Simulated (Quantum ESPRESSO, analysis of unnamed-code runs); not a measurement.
## Vibrations at H_i in BaF2 (Fm-3m) from displaced atoms (Quantum ESPRESSO)

Aim: the highest vibrational modes at H_i in BaF2 (Fm-3m), charge +1, from forces under small displacements. Model: a cell of 54 host atoms with 1 H put in.

Method: Quantum ESPRESSO plane-wave DFT, PBE, GBRV 1.5 PBE potentials; relaxation and finite-displacement force constants of a defect supercell, in Quantum ESPRESSO 7.5.

## (1) Set-up

The cell holds 55 atoms: 18 Ba, 36 F and 1 H. Its edges and angles: a = 8.868 Å, b = 13.302 Å, c = 13.302 Å, α = 60.0°, β = 60.0°, γ = 60.0°. It derives from BaF2. Nearest the centre at fractional (0.562, 0.375, 0.542): H55 at 0.03 Å, F41 at 1.36 Å, Ba43 at 1.36 Å, F15 at 2.59 Å, F33 at 2.60 Å, F6 at 2.61 Å, F17 at 3.40 Å, Ba13 at 3.41 Å. The cell carries charge +1.

The host's cell was relaxed beforehand at this level; the supercell's shortest repeat is 8.9 Å, and it is sampled at the zone centre.

## (2) Relaxation

Harmonic modes want a structure without forces; the start is slightly displaced and has no symmetry.

Input file pw.in:

```
&CONTROL
  calculation = 'relax'
  prefix = 'pwscf'
  outdir = './tmp'
  pseudo_dir = './pseudo'
  tprnfor = .true.
  disk_io = 'low'
  nstep = 90
  forc_conv_thr = 0.00047
  etot_conv_thr = 0.0001
/
&SYSTEM
  ibrav = 0
  nat = 55
  ntyp = 3
  ecutwfc = 45
  ecutrho = 360
  nbnd = 224
  occupations = 'smearing'
  smearing = 'fd'
  degauss = 0.00073499
  tot_charge = 1
  nosym = .true.
/
&ELECTRONS
  conv_thr = 6d-08
  electron_maxstep = 100
  mixing_beta = 0.5
/
&IONS
  ion_dynamics = 'bfgs'
/
ATOMIC_SPECIES
Ba   137.3270 ba_pbe_v1.uspp.F.UPF
F     18.9984 f_pbe_v1.4.uspp.F.UPF
H      1.0080 h_pbe_v1.4.uspp.F.UPF
CELL_PARAMETERS angstrom
   0.0000000000    6.2706177065    6.2706177065
   9.4059265597    0.0000000000    9.4059265597
   9.4059265597    9.4059265597    0.0000000000
ATOMIC_POSITIONS angstrom
Ba     0.0000184523    0.0044811831   -0.0041120678
F      1.5542955490    1.5608343648    1.5527797283
F      4.7038654339    4.7230665085    4.6955801821
Ba     3.1260017297    3.1426564840    0.0053533051
F      4.7045444936    4.6890062592    1.5672156493
F      7.8487016810    7.8181089149    4.6960990434
Ba     6.2420993654    6.2512746404   -0.0276260256
F      7.8347457661    7.8192604358    1.5717233920
F     10.9759322526   10.9707770221    4.6652118842
Ba     3.1272284598   -0.0007275142    3.1370084880
F      4.6800112434    1.5604881275    4.6882854937
F      7.8261395745    4.7188767592    7.8261591129
Ba     6.2701298809    3.1485747012    3.1265548467
F      7.8365966038    4.7046202420    4.7039200065
F     10.9552051489    7.8394142365    7.8586544844
Ba     9.3827193895    6.2835084468    3.1370991636
F     10.9639589304    7.8682783813    4.7143971755
F     14.0909005060   10.9746987297    7.8469224768
Ba     6.2677859746    0.0102436540    6.2696199467
F      7.8482808465    1.5892322655    7.8281371993
F     10.9766280654    4.6960136662   10.9754900125
Ba     9.3881186418    3.1266193293    6.2676747669
F     10.9870624444    4.7201416100    7.8184192162
F     14.0969702040    7.8479756844   10.9436946895
Ba    12.5342878649    6.2691584026    6.2894729311
F     14.1192308980    7.8333639318    7.8327434947
F     17.2404457617   10.9964339273   10.9671606122
Ba    -0.0045552058    3.1405976892    3.1334972966
F      1.5646951632    4.6862522727    4.7027904578
F      4.6963095615    7.8557640497    7.8480684606
Ba     3.1349466990    6.2806434218    3.1302108100
F      4.7187451752    7.8381911397    4.7117140152
F      7.8189087344   10.9787811870    7.8129490713
Ba     6.2400877723    9.4013594065    3.1218099391
F      7.8407329250   11.0072523357    4.6904874321
F     10.9642218325   14.1119708987    7.8456673324
Ba     3.1326627622    3.1322198983    6.2811546508
F      4.7107618944    4.6874581424    7.8370844133
F      7.8388014358    7.8224548637   10.9774785728
Ba     6.2577483593    6.2851987071    6.2735088951
F      7.8396117304    7.8294067078    7.8364929857
F     10.9436147919   10.9566098742   10.9790235833
Ba     9.3739980541    9.4186256875    6.2444262593
F     10.9849320638   10.9608985308    7.8499569993
F     14.1108541076   14.0858373154   10.9923182175
Ba     6.2922433138    3.1343217796    9.4018178156
F      7.8358741286    4.6883359950   10.9900597877
F     10.9654376073    7.8375042769   14.0969903935
Ba     9.3965354632    6.2514518292    9.4247825994
F     10.9712696727    7.8527609573   10.9737808552
F     14.0984737866   10.9686807074   14.1004863738
Ba    12.5413547994    9.4002975571    9.4014277339
F     14.0882112193   10.9614782974   10.9983918495
F     17.2341301945   14.0930784327   14.1139497345
H      8.6432115647    8.6002921171    7.0513170920
K_POINTS gamma
```

Launch:

```bash
> OMP_NUM_THREADS=1 mpirun -n 4 pw.x -in pw.in > pw.out
```

What it wrote:

```text
[shortened: banners, details of potentials and solvers, and blank lines are left out]
     gamma-point specific algorithms are used
     one sub-group per band group will be used
     scalapack distributed-memory algorithm (size of sub-group:  2*  2 procs)
     bravais-lattice index     =            0
     lattice parameter (alat)  =      16.7581  a.u.
     unit-cell volume          =    7487.5561 (a.u.)^3
     number of atoms/cell      =           55
     number of atomic types    =            3
     number of electrons       =       432.00
     number of Kohn-Sham states=          224
     kinetic-energy cutoff     =      45.0000  Ry
     charge density cutoff     =     360.0000  Ry
     scf convergence threshold =      6.0E-08
     mixing beta               =       0.5000
     number of iterations used =            8  plain     mixing
     energy convergence thresh.=      1.0E-04
     force convergence thresh. =      4.7E-04
     Exchange-correlation=  SLA  PW   PBX  PBC
                           (   1   4   3   4   0   0   0)
     nstep                     =           90
     crystal axes: (cart. coord. in units of alat)
               a(1) = (   0.000000   0.707107   0.707107 )
               a(2) = (   1.060660   0.000000   1.060660 )
               a(3) = (   1.060660   1.060660   0.000000 )
     PseudoPot. # 1 for Ba read from file:
     ba_pbe_v1.uspp.F.UPF
     Pseudo is Ultrasoft + core correction, Zval = 10.0
[...]
PseudoPot. # 2 for F  read from file:
     f_pbe_v1.4.uspp.F.UPF
     Pseudo is Ultrasoft, Zval =  7.0
     PseudoPot. # 3 for H  read from file:
     h_pbe_v1.4.uspp.F.UPF
     Pseudo is Ultrasoft, Zval =  1.0
     atomic species   valence    mass     pseudopotential
     Ba               10.00   137.32700     Ba( 1.00)
     F                 7.00    18.99840     F ( 1.00)
     H                 1.00     1.00800     H ( 1.00)
     No symmetry found
     site n.     atom                  positions (alat units)
         1        Ba     tau(   1) = (   0.0000021   0.0005053  -0.0004637  )
         2        F      tau(   2) = (   0.1752703   0.1760076   0.1750993  )
         3        F      tau(   3) = (   0.5304318   0.5325970   0.5294975  )
         4        Ba     tau(   4) = (   0.3525039   0.3543819   0.0006037  )
[...]
number of k points=     1  Fermi-Dirac smearing, width (Ry)=  0.0007
                       cart. coord. in units 2pi/alat
        k(    1) = (   0.0000000   0.0000000   0.0000000), wk =   2.0000000
     Dense  grid:   431783 G-vectors     FFT dimensions: ( 108, 160, 160)
     Smooth grid:   152627 G-vectors     FFT dimensions: (  72, 108, 108)
     starting charge     432.7300, renormalised to     432.0000
     Self-consistent Calculation
     iteration #  1     ecut=    45.00 Ry     beta= 0.50
     total energy              =   -3022.88291469 Ry
     estimated scf accuracy    <       9.10544397 Ry
     iteration #  2     ecut=    45.00 Ry     beta= 0.50
     total energy              =   -3025.66667168 Ry
     estimated scf accuracy    <       2.22267731 Ry
     iteration #  3     ecut=    45.00 Ry     beta= 0.50
     total energy              =   -3025.96557229 Ry
     estimated scf accuracy    <       0.14418868 Ry
[...]
[... 374 further cycles ...]
[...]
estimated scf accuracy    <       0.00000025 Ry
     iteration #  4     ecut=    45.00 Ry     beta= 0.50
     total energy              =   -3026.51714731 Ry
     estimated scf accuracy    <       0.00000003 Ry
     iteration #  5     ecut=    45.00 Ry     beta= 0.50
     total energy              =   -3026.51714732 Ry
     estimated scf accuracy    <          2.8E-09 Ry
     iteration #  6     ecut=    45.00 Ry     beta= 0.50
     End of self-consistent calculation
          k = 0.0000 0.0000 0.0000 ( 19068 PWs)   bands (ev):
   -20.2747 -20.1780 -20.1186 -20.1041 -20.0418 -20.0370 -19.9989 -19.9797
   -19.9694 -19.9641 -19.9297 -19.9006 -19.8941 -19.8894 -19.8892 -19.8671
   -19.8626 -19.8248 -19.0633 -17.9273 -16.4340 -16.4256 -16.4197 -16.3477
   -16.2439 -16.2354 -16.1959 -16.1884 -16.1470 -16.1237 -16.1169 -16.1076
[...]
the Fermi energy is     6.7830 ev
!    total energy              =   -3026.51714732 Ry
     estimated scf accuracy    <          3.9E-10 Ry
     smearing contrib. (-TS)   =       0.00000000 Ry
     internal energy E=F+TS    =   -3026.51714732 Ry
     The total energy is F=E-TS. E is the sum of the following terms:
     one-electron contribution =   -1104.58904899 Ry
     hartree contribution      =     797.48408991 Ry
     xc contribution           =    -839.56219159 Ry
     ewald contribution        =   -1879.84999666 Ry
     convergence has been achieved in   6 iterations
     Forces acting on atoms (cartesian axes, Ry/au):
     atom    1 type  1   force =    -0.00008013    0.00021852   -0.00014722
     atom    2 type  2   force =     0.00002465   -0.00028334   -0.00036935
     atom    3 type  2   force =    -0.00017025   -0.00003608   -0.00003377
     atom    4 type  1   force =    -0.00026518    0.00003451   -0.00009524
[...]
Total force =     0.002042     Total SCF correction =     0.000035
     Energy error            =      1.3E-05 Ry
     Gradient error          =      5.6E-04 Ry/Bohr
     number of scf cycles    =  55
     number of bfgs steps    =  54
     energy             old  =   -3026.5171347984 Ry
     energy             new  =   -3026.5171473173 Ry
     CASE: energy            _new < energy            _old
     new trust radius        =       0.0036688970 bohr
     new conv_thr            =       0.0000000006 Ry
ATOMIC_POSITIONS (angstrom)
Ba              -0.0179048341        0.0143078284       -0.0158144778
F                1.5926336595        1.5697681477        1.5404751015
F                4.7378759439        4.7234532800        4.6950586417
Ba               3.1766971426        3.1164268140       -0.0123411554
[...]
Self-consistent Calculation
     iteration #  1     ecut=    45.00 Ry     beta= 0.50
     total energy              =   -3026.51715585 Ry
     estimated scf accuracy    <       0.00000600 Ry
     iteration #  2     ecut=    45.00 Ry     beta= 0.50
     total energy              =   -3026.51715634 Ry
     estimated scf accuracy    <       0.00000074 Ry
     iteration #  3     ecut=    45.00 Ry     beta= 0.50
     total energy              =   -3026.51715641 Ry
     estimated scf accuracy    <       0.00000010 Ry
     iteration #  4     ecut=    45.00 Ry     beta= 0.50
     total energy              =   -3026.51715643 Ry
     estimated scf accuracy    <       0.00000001 Ry
     iteration #  5     ecut=    45.00 Ry     beta= 0.50
     total energy              =   -3026.51715643 Ry
     estimated scf accuracy    <          1.3E-09 Ry
     iteration #  6     ecut=    45.00 Ry     beta= 0.50
     End of self-consistent calculation
          k = 0.0000 0.0000 0.0000 ( 19068 PWs)   bands (ev):
   -20.2754 -20.1782 -20.1188 -20.1050 -20.0406 -20.0398 -19.9989 -19.9779
   -19.9670 -19.9644 -19.9299 -19.9007 -19.8943 -19.8894 -19.8891 -19.8673
   -19.8628 -19.8243 -19.0663 -17.9295 -16.4324 -16.4245 -16.4185 -16.3467
   -16.2453 -16.2365 -16.1961 -16.1881 -16.1466 -16.1239 -16.1177 -16.1068
[...]
the Fermi energy is     6.7828 ev
!    total energy              =   -3026.51715643 Ry
     estimated scf accuracy    <          2.4E-10 Ry
     smearing contrib. (-TS)   =       0.00000000 Ry
     internal energy E=F+TS    =   -3026.51715643 Ry
     The total energy is F=E-TS. E is the sum of the following terms:
     one-electron contribution =   -1104.59972222 Ry
     hartree contribution      =     797.48909708 Ry
     xc contribution           =    -839.56241768 Ry
     ewald contribution        =   -1879.84411362 Ry
     convergence has been achieved in   6 iterations
     Forces acting on atoms (cartesian axes, Ry/au):
     atom    1 type  1   force =    -0.00021826    0.00006712   -0.00010321
     atom    2 type  2   force =     0.00009661   -0.00027033   -0.00033240
     atom    3 type  2   force =    -0.00012125   -0.00007767   -0.00009341
     atom    4 type  1   force =    -0.00041397    0.00007561   -0.00012480
[...]
Total force =     0.001857     Total SCF correction =     0.000022
     Energy error            =      9.1E-06 Ry
     Gradient error          =      4.1E-04 Ry/Bohr
     bfgs converged in  56 scf cycles and  55 bfgs steps
     (criteria: energy <  1.0E-04 Ry, force <  4.7E-04 Ry/Bohr)
     End of BFGS Geometry Optimization
     Final energy             =   -3026.5171564325 Ry
Begin final coordinates
ATOMIC_POSITIONS (angstrom)
Ba              -0.0179048341        0.0143078284       -0.0158144778
F                1.5926336595        1.5697681477        1.5404751015
F                4.7378759439        4.7234532800        4.6950586417
Ba               3.1766971426        3.1164268140       -0.0123411554
[...]
End final coordinates
   JOB DONE.
```

The job ended after 47 min (4 MPI ranks of Arm Neoverse V1, shared host; peak memory 3.4 GiB; 3.1 h of CPU time).

Step by step (22 of 56):

```csv
step,energy less that of the first step (eV)
0,0.0000
3,-5.3946
5,-5.6747
8,-5.9181
10,-6.0111
13,-6.1019
16,-6.2815
18,-6.5447
21,-6.8226
24,-6.9712
26,-7.0210
29,-7.0576
31,-7.0737
34,-7.0920
37,-7.1068
39,-7.1136
42,-7.1207
45,-7.1254
47,-7.1277
50,-7.1297
52,-7.1302
55,-7.1307
```

The atoms that moved most (Å):

```csv
atom,dx,dy,dz,length
H55,0.735,-0.748,0.772,1.302
F15,-0.429,0.014,-0.034,0.430
F41,0.392,0.020,-0.013,0.393
Ba43,0.011,0.260,-0.250,0.361
Ba49,-0.008,-0.227,0.225,0.320
F26,-0.194,0.024,-0.008,0.195
F30,0.149,-0.009,-0.031,0.152
F35,-0.080,0.065,-0.085,0.134
```

First to last step the energy falls by 7.131 eV; the largest move, 1.30 Å, is that of H55.

## (3) Displaced atoms

Forces at +u and −u give one row of force constants by a central difference; the threshold is tighter, since small differences of forces are read.

5 atoms, the light atom and those nearest to it (F15, F41, Ba43, Ba49 and H55) are moved by ±0.015 Å along x, y and z, one at a time: 30 runs. The first:

Input file pw.in:

```
&CONTROL
  calculation = 'scf'
  prefix = 'pwscf'
  outdir = './tmp'
  pseudo_dir = './pseudo'
  tprnfor = .true.
  disk_io = 'low'
/
&SYSTEM
  ibrav = 0
  nat = 55
  ntyp = 3
  ecutwfc = 45
  ecutrho = 360
  nbnd = 224
  occupations = 'smearing'
  smearing = 'fd'
  degauss = 0.00073499
  tot_charge = 1
  nosym = .true.
/
&ELECTRONS
  conv_thr = 1d-09
  electron_maxstep = 100
  mixing_beta = 0.5
  startingpot = 'file'
  startingwfc = 'file'
/
ATOMIC_SPECIES
Ba   137.3270 ba_pbe_v1.uspp.F.UPF
F     18.9984 f_pbe_v1.4.uspp.F.UPF
H      1.0080 h_pbe_v1.4.uspp.F.UPF
CELL_PARAMETERS angstrom
   0.0000000000    6.2706177065    6.2706177065
   9.4059265597    0.0000000000    9.4059265597
   9.4059265597    9.4059265597    0.0000000000
ATOMIC_POSITIONS angstrom
Ba    -0.0179048341    0.0143078284   -0.0158144778
F      1.5926336594    1.5697681477    1.5404751015
[... 3 atom lines left out ...]
F      7.8272358114    7.9078283844    4.7086315050
[... 8 atom lines left out ...]
F     10.5416902272    7.8530886906    7.8249412553
[... 17 atom lines left out ...]
F      7.8114840508   10.9665107294    7.7607227460
[... 7 atom lines left out ...]
F      8.2315912455    7.8494749010    7.8229985223
[... 1 atom line left out ...]
Ba     9.3845411809    9.6786426847    5.9946042440
[... 11 atom lines left out ...]
H      9.3781973643    7.8527334635    7.8232645509
K_POINTS gamma
```

What it wrote:

```text
[shortened: banners, details of potentials and solvers, and blank lines are left out]
[banner, memory and clock lines left out]
     gamma-point specific algorithms are used
     one sub-group per band group will be used
     bravais-lattice index     =            0
     lattice parameter (alat)  =      16.7581  a.u.
     unit-cell volume          =    7487.5561 (a.u.)^3
     number of atoms/cell      =           55
     number of atomic types    =            3
     number of electrons       =       432.00
     number of Kohn-Sham states=          224
     kinetic-energy cutoff     =      45.0000  Ry
     charge density cutoff     =     360.0000  Ry
     scf convergence threshold =      1.0E-09
     mixing beta               =       0.5000
     number of iterations used =            8  plain     mixing
     Exchange-correlation=  SLA  PW   PBX  PBC
                           (   1   4   3   4   0   0   0)
     crystal axes: (cart. coord. in units of alat)
[...]
The initial density is read from file :
     ./tmp/pwscf.save/charge-density
     Self-consistent Calculation
     iteration #  1     ecut=    45.00 Ry     beta= 0.50
     total energy              =   -3026.51412644 Ry
     estimated scf accuracy    <       0.03744248 Ry
     iteration #  2     ecut=    45.00 Ry     beta= 0.50
[...]
total energy              =   -3026.51702695 Ry
     estimated scf accuracy    <          1.3E-09 Ry
     iteration #  9     ecut=    45.00 Ry     beta= 0.50
[...]
k = 0.0000 0.0000 0.0000 ( 19068 PWs)   bands (ev):
   -20.2754 -20.1818 -20.1203 -20.1008 -20.0460 -20.0303 -19.9981 -19.9779
[...]
the Fermi energy is     6.7818 ev
!    total energy              =   -3026.51702695 Ry
     estimated scf accuracy    <          1.6E-10 Ry
[...]
convergence has been achieved in   9 iterations
     Forces acting on atoms (cartesian axes, Ry/au):
     atom    1 type  1   force =    -0.00023588    0.00006410   -0.00010619
[...]
Total force =     0.011606     Total SCF correction =     0.000016
```

The job ended after 60 s (4 MPI ranks; peak memory 3.2 GiB; 4 min of CPU time).

Force on H55 when it is itself moved (eV/Å):

```csv
move,Fx,Fy,Fz
−x,0.1553,-0.0069,0.0052
+x,-0.1518,-0.0073,0.0049
−y,0.0017,0.0843,-0.0229
+y,0.0014,-0.0986,0.0330
−z,0.0017,-0.0351,0.0965
+z,0.0014,0.0208,-0.0864
```

The 30 runs took 29 min together.

## (4) The modes

The force constants among the moved atoms are symmetrised, corrected on the diagonal by the sum over all atoms, weighted by the masses and diagonalised.

Frequencies (cm⁻¹): 88, 105, 105, 109, 113, 115, 116, 138, 146, 190, 231, 631, 1089, 1474, 1687.

The highest, neighbours within 1.3 cm⁻¹ together:

```csv
mode (cm⁻¹),modes,mostly on,share
1687,1,H55,0.97
1474,1,H55,0.99
1089,1,H55,0.96
631,1,2 F atoms,1.00
231,1,2 F atoms,0.91
190,1,2 F atoms,1.00
146,1,2 Ba atoms,1.00
138,1,2 F atoms,1.00
```

With one mass changed (modes that lie mostly on that atom and can be followed):

```csv
atom,new mass (u),mode (cm⁻¹),with the new mass (cm⁻¹),old over new
H55,2.014,1688,1212,1.393
H55,2.014,1474,1048,1.406
H55,2.014,1089,785,1.387
```

## (5) Summary of results

| Quantity | Value |
| --- | --- |
| atoms displaced | 5 |
| highest modes | 1687, 1474, 1089, 631 cm⁻¹ |
| highest mode lies on | H55, share 0.97 |

What this shows: The highest mode lies at 1687 cm⁻¹, with a share of 0.97 on H55. In the relaxed cell the nearest neighbours of H55 are F41 at 1.15 Å, F15 at 1.15 Å and Ba43 at 2.58 Å. A mass of 2.01 u on H55 moves the 1688 cm⁻¹ mode to 1212 cm⁻¹, a ratio of 1.393 against 1.414 for the atom alone on a fixed wall. The host's spectrum isn't part of this session; modes inside it are discrete here only because the other atoms are held. The runs told in this session's steps took 76 min of wall time together, on 4 MPI ranks. Limits: harmonic modes at zero temperature, one cell at the zone centre, and PBE's own bond lengths, which move frequencies by a few per cent; hydrogen in a bridge or a short hydrogen bond is strongly anharmonic, and modes on the outer displaced atoms depend on the cut.

[Logs are printed without paths, hosts, clocks, repeated set-up lines and the standing remarks that a program may print on its own settings, such as how far it seeks lower states.]

[Hosts, paths, dates, database ids (printed as entryN), source tags and the programs' standing remarks are cut or masked in the printed files.]
